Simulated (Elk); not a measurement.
# Double counting and the size of U in MnSe

Aim: see how the moments of MnSe follow the form and size of the Hubbard term.

Main program and level: Elk 11.2.3 (patched build); PBE; all-electron APW+lo, Dirac cores, scalar-relativistic bands with second-variational spin-orbit coupling.

The database entry behind the starting cell differs from later determinations by our own check (about 0.4 % short), so it need not match the best structure at ambient conditions.

### Step 1. The structure

It takes space group Fm-3m (No. 225, cubic). The conventional cell has a = 5.440 Å, b = 5.440 Å, c = 5.440 Å, α = 90.00°, β = 90.00°, γ = 90.00°. Nearest to Mn lie 6 Se at 2.72 Å. Se has 6 Mn at 2.72 Å nearest. Farther neighbours and most contacts between anions are not listed.

The settings of this session are not all sound (see the inputs), so it shows what such settings give, not the properties of the crystal.

### Step 2. No U

The run without a Hubbard term is the reference.

Moments are seeded by fields in the spheres (the last three columns under atoms), set against the wanted direction and reduced each loop.

elk.in

```
tasks
  0
  15

xctype
  20

rgkmax
  7.0

nempty
  12

swidth
  0.003

reducebf
  0.6

epsengy
  1e-05

maxscl
  100

lmaxi
  3

mixtype
  1

beta0
  0.05

spinorb
  .true.

cmagz
  .true.

spinpol
  .true.

sppath
  './'

avec
  0.00000000000 5.14005505898 5.14005505898
  10.28011011796 0.00000000000 10.28011011796
  10.28011011796 5.14005505898 5.14005505898

atoms
  2
  'Mn.in'
  2
  0.0000000000 0.0000000000 0.0000000000   0.000000 0.000000 -0.675000
  0.0000000000 0.5000000000 0.0000000000   0.000000 0.000000 0.675000
  'Se.in'
  2
  0.5000000000 0.0000000000 0.5000000000   0.000000 0.000000 0.000000
  0.5000000000 0.5000000000 0.5000000000   0.000000 0.000000 0.000000

ngridk
  4 2 4
```

The run is started by

```console
OMP_NUM_THREADS=4 elk
```

Numbers of over 12 decimals in the logs are rounded to 6 here.

Output:

```text
Warning(chksvso): spin-orbit splittings by the second variation are low [figures from our tests cut]: local-orbitals by j (lorbdm 7 and 8, zora) mend levels alone

--- INFO.OUT ---
┌─────────────────────────┐
│ Elk code version 11.2.3 │
└─────────────────────────┘

All units are atomic (Hartree, Bohr, etc.)

┌─────────────────────────────────────────────────┐
│ Ground-state run starting from atomic densities │
└─────────────────────────────────────────────────┘

Lattice vectors :
   0.000000000       5.140055059       5.140055059
   10.28011012       0.000000000       10.28011012
   10.28011012       5.140055059       5.140055059

Species : 1 (Mn)
 parameters loaded from : Mn.in
 name : manganese
 nuclear charge    :   -25.00000000
 electronic charge :    25.00000000
 atomic mass :    100145.9370
 muffin-tin radius :    2.400000000
 number of radial points in muffin-tin :    993
 inner part over the whole radius :   0.9953723401E-02
 number on inner part of muffin-tin    :    700
 approximate nuclear radius :   0.7074591925E-04
 number of mesh points to nuclear radius :    330
 atomic positions (lattice), magnetic fields (Cartesian) :
  1 :   0.00000000  0.00000000  0.00000000    0.00000000  0.00000000 -0.67500000
  2 :   0.00000000  0.50000000  0.00000000    0.00000000  0.00000000  0.67500000

Species : 2 (Se)
 parameters loaded from : Se.in
 name : selenium
 nuclear charge    :   -34.00000000
 electronic charge :    34.00000000
 atomic mass :    143935.2749
 muffin-tin radius :    2.400000000
 number of radial points in muffin-tin :    993
 inner part over the whole radius :   0.9976188588E-02
 number on inner part of muffin-tin    :    703
 approximate nuclear radius :   0.7785908700E-04
 number of mesh points to nuclear radius :    342
 atomic positions (lattice), magnetic fields (Cartesian) :
  1 :   0.50000000  0.00000000  0.50000000    0.00000000  0.00000000  0.00000000
  2 :   0.50000000  0.50000000  0.50000000    0.00000000  0.00000000  0.00000000

Total number of atoms per unit cell :    4
Total muffin-tin volume :    231.6233432
 ratio of muffin-tin to unit cell volume :   0.4264017920

Spin treatment :
 spin-polarised
 spin-orbit coupling
 global magnetic field (Cartesian) :    0.000000000       0.000000000       0.000000000
 collinear magnetisation in z-direction

Number of Bravais lattice symmetries :   16
Number of crystal symmetries         :    8
Crystal has inversion symmetry
Real symmetric eigensolver will be used

k-point grid :      4     2     4
k-point offset :    0.000000000       0.000000000       0.000000000
k-point set is reduced with full crystal symmetry group
Total number of k-points :       12

Muffin-tin radius times maximum |G+k| :    7.000000000
 using average radius
Maximum |G+k| for APW functions       :    2.916666667
Maximum (1/2)|G+k|²                   :    4.253472222
Maximum |G| for potential and density :    12.00000000
Constant for pseudocharge density :    7
 order of it for each species :   14  14
 order of it for pair densities of each species (exact exchange by exxq0 0: 14) :   10  10
Radial integration step length :    1

G-vector grid sizes :     28    56    49
Number of G-vectors :    15735

Maximum angular momentum used for
 APW functions            :    8
 outer part of muffin-tin :    6
 inner part of muffin-tin :    3

Number of empty states         :     48
Total number of valence states :    160
Total number of core states    :     56

Third-order local-orbitals added for an l without core states : T
Total number of local-orbitals :     86

Exchange-correlation functional :     20     0     0
 Perdew-Burke-Ernzerhof, Phys. Rev. Lett. 77, 3865 (1996)
 gradient requirement :    1
 generalised gradient approximation (GGA)

Smearing type :    3
 Fermi-Dirac
Smearing width :   0.3000000000E-02
Effective electronic temperature (K) :    947.3250744

Mixing type :    1
 Adaptive linear mixing

Kohn-Sham potential initialised from atomic data

┌──────────────────────────────┐
│ Self-consistent loop started │
└──────────────────────────────┘

┌─────────────────┐
│ Loop number : 1 │
└─────────────────┘

Energies :
 Fermi                       :     0.88994092607000E-01
 sum of occupied eigenvalues :     -4177.4747907364
 electron kinetic            :      7323.2161321705
 core electron kinetic       :      6667.7636539697
 Coulomb                     :     -14222.292854077
 Coulomb potential           :     -11119.829010742
 nuclear-nuclear             :     -974.52120236947
 electron-nuclear            :     -15399.225978802
 Hartree                     :      2151.4543270945
 Madelung                    :     -8662.3783487058
 xc potential                :     -380.49409867459
 xc effective B-field        :    -0.494364
 external B-field            :      0.000000
 exchange                    :     -275.47395458197
 correlation                 :     -5.583807
 electron entropic           :    -0.32149689367662E-02
 total energy                :     -7180.1376985798
 (external B-field energy excluded from total)

Density of states at Fermi energy :    109.2419078
 (states/Hartree/unit cell)

Estimated indirect band gap :   0.5085691414E-03
 from k-point 12 to k-point 1
Estimated direct band gap   :   0.9982230759E-02
 at k-point 2

Charges :
 core                        :    56.00000000
 valence                     :    62.00000000
 interstitial                :    5.873597271
 muffin-tins (core leakage)
  species : 1 (Mn)
   atom 1                    :    23.73360581     ( -0.2246775495E-06)
   atom 2                    :    23.73360581     ( -0.2246775495E-06)
  species : 2 (Se)
   atom 1                    :    32.32959556     (  0.5852693320E-04)
   atom 2                    :    32.32959556     (  0.5852693320E-04)
 total in muffin-tins        :    112.1264027
 total calculated charge     :    117.9997596
 total charge                :    118.0000000
 error                       :   0.2404465681E-03

Moments :
 interstitial                :  -0.5044940922E-17
 muffin-tins
  species : 1 (Mn)
   atom 1                    :    3.642137411
   atom 2                    :   -3.642137411
  species : 2 (Se)
   atom 1                    :  -0.2577038439E-01
   atom 2                    :   0.2577038439E-01
 total in muffin-tins        :    0.000000000
 total moment                :  -0.5044940922E-17

[... earlier loops left out ...]

┌──────────────────┐
│ Loop number : 29 │
└──────────────────┘

Energies :
 Fermi                       :     0.236723
 sum of occupied eigenvalues :     -4162.7390703033
 electron kinetic            :      7322.7714878853
 core electron kinetic       :      6668.1964768025
 Coulomb                     :     -14219.729610357
 Coulomb potential           :     -11120.392798198
 nuclear-nuclear             :     -974.52120236947
 electron-nuclear            :     -15393.405144060
 Hartree                     :      2148.1967360726
 Madelung                    :     -8659.5332112576
 xc potential                :     -364.45402503853
 xc effective B-field        :    -0.663735
 external B-field            :      0.000000
 exchange                    :     -275.29378610924
 correlation                 :     -5.567842
 electron entropic           :    -0.21830691468045E-02
 total energy                :     -7177.8219336782
 (external B-field energy excluded from total)

Density of states at Fermi energy :    75.66485389
 (states/Hartree/unit cell)

Estimated indirect band gap :   0.3761876359E-02
 from k-point 11 to k-point 8
Estimated direct band gap   :   0.4740229297E-02
 at k-point 11

Charges :
 core                        :    56.00000000
 valence                     :    62.00000000
 interstitial                :    5.925227167
 muffin-tins (core leakage)
  species : 1 (Mn)
   atom 1                    :    23.48056922     ( -0.2246776951E-06)
   atom 2                    :    23.48056922     ( -0.2246776951E-06)
  species : 2 (Se)
   atom 1                    :    32.55681720     (  0.5829054505E-04)
   atom 2                    :    32.55681720     (  0.5829054505E-04)
 total in muffin-tins        :    112.0747728
 total calculated charge     :    117.9997288
 total charge                :    118.0000000
 error                       :   0.2711920473E-03

Moments :
 interstitial                :   0.1174173809E-16
 muffin-tins
  species : 1 (Mn)
   atom 1                    :    4.214091026
   atom 2                    :   -4.214091026
  species : 2 (Se)
   atom 1                    :  -0.3142100288E-01
   atom 2                    :   0.3142100288E-01
 total in muffin-tins        :    0.000000000
 total moment                :   0.1174173809E-16

┌──────────────────────────────┐
│ Self-consistent loop stopped │
└──────────────────────────────┘

Wrote STATE.OUT
```

Wall time 2.4 min (4 threads of Arm Neoverse V1, shared host); peak memory 0.51 GiB; 9.2 min of CPU time.

Spin moment in the muffin-tin sphere by atom:

```tsv
atom	spin moment in the muffin-tin sphere (μB)
Mn1	4.21
Mn2	-4.21
Se3	-0.03
Se4	0.03
```

This step gave:

```
density of states at the Fermi level : 2.781 states/eV/cell
moment between the spheres           : 0 μB
magnetization                        : 0 μB
final state                          : antiferromagnetic
```

After 29 cycles the largest moment stands at 4.21 μB.

Orbital moment <L> in the sphere by atom:

```tsv
atom	x (μB)	y (μB)	z (μB)	size
Mn1	0.0000	0.0000	0.0185	0.0185
Mn2	0.0000	0.0000	-0.0185	0.0185
Se3	0.0000	0.0000	-0.0004	0.0004
Se4	0.0000	0.0000	0.0004	0.0004
```

### Step 3. U = 4.00 eV, J = 0.90 eV on Mn d (fully localised)

Fully localised double counting pushes orbitals towards full or empty, which suits localised shells.

Edit elk.in of step 2 so:

```diff
@@ -3,2 +3,4 @@
   15
+  33
+  73
 
@@ -43,2 +45,5 @@
 
+tmwrite
+  .true.
+
 sppath
@@ -64 +69,12 @@
   4 2 4
+
+dft+u
+  1 1
+  1 2 0.146997 0.033074
+
+plot3d
+  0 0 0
+  1 0 0
+  0 1 0
+  0 0 1
+  20 39 34
```

The run is started by

```console
OMP_NUM_THREADS=4 elk
```

Output:

```text
Warning(gndstate): forces or DFT+U at lmaxo under 8 : 6
  [figures from our tests cut]: type lmaxo 8 and lmaxapw 10
Warning(chksvso): spin-orbit splittings by the second variation are low [figures from our tests cut]: local-orbitals by j (lorbdm 7 and 8, zora) mend levels alone

--- INFO.OUT ---
┌─────────────────────────┐
│ Elk code version 11.2.3 │
└─────────────────────────┘

All units are atomic (Hartree, Bohr, etc.)

┌─────────────────────────────────────────────────┐
│ Ground-state run starting from atomic densities │
└─────────────────────────────────────────────────┘

Lattice vectors :
   0.000000000       5.140055059       5.140055059
   10.28011012       0.000000000       10.28011012
   10.28011012       5.140055059       5.140055059

Species : 1 (Mn)
 muffin-tin radius :    2.400000000
 atomic positions (lattice), magnetic fields (Cartesian) :
  1 :   0.00000000  0.00000000  0.00000000    0.00000000  0.00000000 -0.67500000
  2 :   0.00000000  0.50000000  0.00000000    0.00000000  0.00000000  0.67500000

Species : 2 (Se)
 muffin-tin radius :    2.400000000
 atomic positions (lattice), magnetic fields (Cartesian) :
  1 :   0.50000000  0.00000000  0.50000000    0.00000000  0.00000000  0.00000000
  2 :   0.50000000  0.50000000  0.50000000    0.00000000  0.00000000  0.00000000

Total number of atoms per unit cell :    4
Total muffin-tin volume :    231.6233432
 ratio of muffin-tin to unit cell volume :   0.4264017920

Spin treatment :
 spin-polarised
 spin-orbit coupling
 global magnetic field (Cartesian) :    0.000000000       0.000000000       0.000000000
 collinear magnetisation in z-direction

Number of Bravais lattice symmetries :   16
Number of crystal symmetries         :    8
Crystal has inversion symmetry
Real symmetric eigensolver will be used

k-point grid :      4     2     4
k-point offset :    0.000000000       0.000000000       0.000000000
k-point set is reduced with full crystal symmetry group
Total number of k-points :       12

Muffin-tin radius times maximum |G+k| :    7.000000000
 using average radius
Maximum |G+k| for APW functions       :    2.916666667
Maximum (1/2)|G+k|²                   :    4.253472222
Maximum |G| for potential and density :    12.00000000
Constant for pseudocharge density :    7
 order of it for each species :   14  14
 order of it for pair densities of each species (exact exchange by exxq0 0: 14) :   10  10
Radial integration step length :    1

G-vector grid sizes :     28    56    49
Number of G-vectors :    15735

Maximum angular momentum used for
 APW functions            :    8
 outer part of muffin-tin :    6

Number of empty states         :     48
Total number of valence states :    160
Total number of core states    :     56

Third-order local-orbitals added for an l without core states : T
Total number of local-orbitals :     86

Exchange-correlation functional :     20     0     0
 Perdew-Burke-Ernzerhof, Phys. Rev. Lett. 77, 3865 (1996)
 gradient requirement :    1
 generalised gradient approximation (GGA)

DFT+U calculation
 fully localised limit (FLL)
 see Phys. Rev. B 52, R5467 (1995)
 species : 1 (Mn), l = 2, U =   0.14699700, J =   0.03307400

Smearing type :    3
 Fermi-Dirac
Smearing width :   0.3000000000E-02
Effective electronic temperature (K) :    947.3250744

Mixing type :    1
 Adaptive linear mixing

Kohn-Sham potential initialised from atomic data

┌──────────────────────────────┐
│ Self-consistent loop started │
└──────────────────────────────┘

[... earlier loops left out ...]

┌──────────────────┐
│ Loop number : 22 │
└──────────────────┘

Energies :
 Fermi                       :     0.231726
 sum of occupied eigenvalues :     -4162.3356635939
 electron kinetic            :      7322.7391317623
 core electron kinetic       :      6668.1420565632
 Coulomb                     :     -14220.035425221
 Coulomb potential           :     -11119.824151388
 nuclear-nuclear             :     -974.52120236947
 electron-nuclear            :     -15394.558526138
 Hartree                     :      2149.0443032863
 Madelung                    :     -8660.1233495270
 xc potential                :     -364.47155747470
 xc effective B-field        :    -0.779086
 external B-field            :      0.000000
 exchange                    :     -275.40120721487
 correlation                 :     -5.560654
 DFT+U                       :     0.505716
 electron entropic           :    -0.44180927901420E-03
 total energy                :     -7177.7528801558
 (external B-field energy excluded from total)

Density of states at Fermi energy :    13.62652528
 (states/Hartree/unit cell)

Estimated indirect band gap :   0.6797035384E-02
 from k-point 3 to k-point 11
Estimated direct band gap   :   0.5803080933E-01
 at k-point 1

Charges :
 core                        :    56.00000000
 valence                     :    62.00000000
 interstitial                :    5.892977191
 muffin-tins (core leakage)
  species : 1 (Mn)
   atom 1                    :    23.43021489     ( -0.2246774073E-06)
   atom 2                    :    23.43021489     ( -0.2246774073E-06)
  species : 2 (Se)
   atom 1                    :    32.62329652     (  0.5876604371E-04)
   atom 2                    :    32.62329652     (  0.5876604371E-04)
 total in muffin-tins        :    112.1070228
 total calculated charge     :    117.9997518
 total charge                :    118.0000000
 error                       :   0.2481964863E-03

Moments :
 interstitial                :   0.1884554948E-16
 muffin-tins
  species : 1 (Mn)
   atom 1                    :    4.543744532
   atom 2                    :   -4.543744532
  species : 2 (Se)
   atom 1                    :  -0.3094876724E-01
   atom 2                    :   0.3094876724E-01
 total in muffin-tins        :    0.000000000
 total moment                :   0.1884554948E-16

┌──────────────────────────────┐
│ Self-consistent loop stopped │
└──────────────────────────────┘

Warning : forces or DFT+U at lmaxo under 8 : 6

Wrote STATE.OUT
```

Wall time 2.4 min (4 threads); peak memory 0.51 GiB.

Spin moment in the muffin-tin sphere by atom:

```tsv
atom	spin moment in the muffin-tin sphere (μB)
Mn1	4.54
Mn2	-4.54
Se3	-0.03
Se4	0.03
```

Read from the output:

* density of states at the Fermi level: 0.5008 states/eV/cell
* moment between the spheres: 0 μB
* magnetization: 0 μB
* final state: antiferromagnetic

The largest spin moment is +0.33 μB from that of the first run.

Orbital moment <L> in the sphere by atom:

```tsv
atom	x (μB)	y (μB)	z (μB)	size
Mn1	0.0000	0.0000	0.0057	0.0057
Mn2	0.0000	0.0000	-0.0057	0.0057
Se3	0.0000	0.0000	-0.0003	0.0003
Se4	0.0000	0.0000	0.0003	0.0003
```

FDU.OUT:

```text

   1   2 : species, l
  0.1469970000     : F^(0)
  0.2849452308     : F^(2)
  0.1780907692     : F^(4)
  0.1469970000     : U
  0.3307400000E-01 : J
```

In eV, for the first corrected species: U = 4.00, J = 0.90.

Tensor moments of the density matrix of the first corrected atom (TENSMOM.OUT, the program's normalisation), largest first:

```tsv
k	p	r	magnitude	energy (Ha)
0	0	0	4.939	0.00171
0	1	1	4.460	-0.113
4	0	4	0.2297	-3.0e-4
1	1	0	0.1029	-8.1e-5
4	1	5	0.1025	-9.0e-5
4	1	4	0.07160	-4.4e-5
1	1	2	0.06228	-3.0e-5
4	1	3	0.05382	-2.5e-5
1	0	1	0.004221	-1.4e-7
2	0	2	0.003574	1.0e-8
```

Here k is the rank of the orbital part, p = 1 marks spin, 000 is the shell's charge, 011 its spin, 101 its orbital moment and 110 the spin–orbit term.

### Step 4. A Yukawa screening of 3 1/bohr on Mn d (fully localised)

Only the screening constant of the Yukawa potential is typed; U and J both come out of the radial functions.

Edit elk.in of step 3 so:

```diff
@@ -3,4 +3,2 @@
   15
-  33
-  73
 
@@ -71,10 +69,3 @@
 dft+u
-  1 1
-  1 2 0.146997 0.033074
-
-plot3d
-  0 0 0
-  1 0 0
-  0 1 0
-  0 0 1
-  20 39 34
+  1 4
+  1 2 3.000000
```

The run is started by

```console
OMP_NUM_THREADS=4 elk
```

Output:

```text
Warning(gndstate): forces or DFT+U at lmaxo under 8 : 6
  [figures from our tests cut]: type lmaxo 8 and lmaxapw 10
Warning(chksvso): spin-orbit splittings by the second variation are low [figures from our tests cut]: local-orbitals by j (lorbdm 7 and 8, zora) mend levels alone

--- INFO.OUT ---
┌─────────────────────────┐
│ Elk code version 11.2.3 │
└─────────────────────────┘

All units are atomic (Hartree, Bohr, etc.)

┌─────────────────────────────────────────────────┐
│ Ground-state run starting from atomic densities │
[...]
total charge                :    118.0000000
 error                       :   0.2536853921E-03

Moments :
 interstitial                :  -0.6826946089E-16
 muffin-tins
  species : 1 (Mn)
   atom 1                    :    4.452277490
   atom 2                    :   -4.452277490
  species : 2 (Se)
   atom 1                    :  -0.3821374834E-01
   atom 2                    :   0.3821374834E-01
 total in muffin-tins        :    0.000000000
 total moment                :  -0.6826946089E-16

┌──────────────────────────────┐
│ Self-consistent loop stopped │
└──────────────────────────────┘

Warning : forces or DFT+U at lmaxo under 8 : 6

Wrote STATE.OUT

[key lines of the parts left out:]
total energy                :     -7177.7825231357
```

Elapsed: 2.5 min, on 4 threads; peak memory 0.51 GiB; 9.2 min of CPU time.

Numbers from this step:

* density of states at the Fermi level: 1.193 states/eV/cell
* moment between the spheres: 0 μB
* magnetization: 0 μB
* final state: antiferromagnetic
* largest moment: 4.452 μB

The largest spin moment is +0.24 μB from that of the first run.

FDU.OUT:

```text

   1   2 : species, l
  0.8628463429E-01 : F^(0)
  0.2046322269     : F^(2)
  0.1838270174     : F^(4)
  0.8628463429E-01 : U
  0.2774708888E-01 : J
   3.000000000     : screening length λ
```

In eV, for the first corrected species: U = 2.35, J = 0.76.

(Continued in part 2 of 2.)

[Logs and program files are shortened in this print: banners, set-up blocks, solver, clock and traceback lines can be left out without a mark of their own.]

[Logs are printed without paths, hosts, clocks, repeated set-up lines and the standing remarks that a program may print on its own settings, such as how far it seeks lower states.]

[Hosts, paths, dates, database ids (printed as entryN), source tags and the programs' standing remarks are cut or masked in the printed files.]

[Where a cell is said to come from a database of computed structures, the database is the Materials Project.]
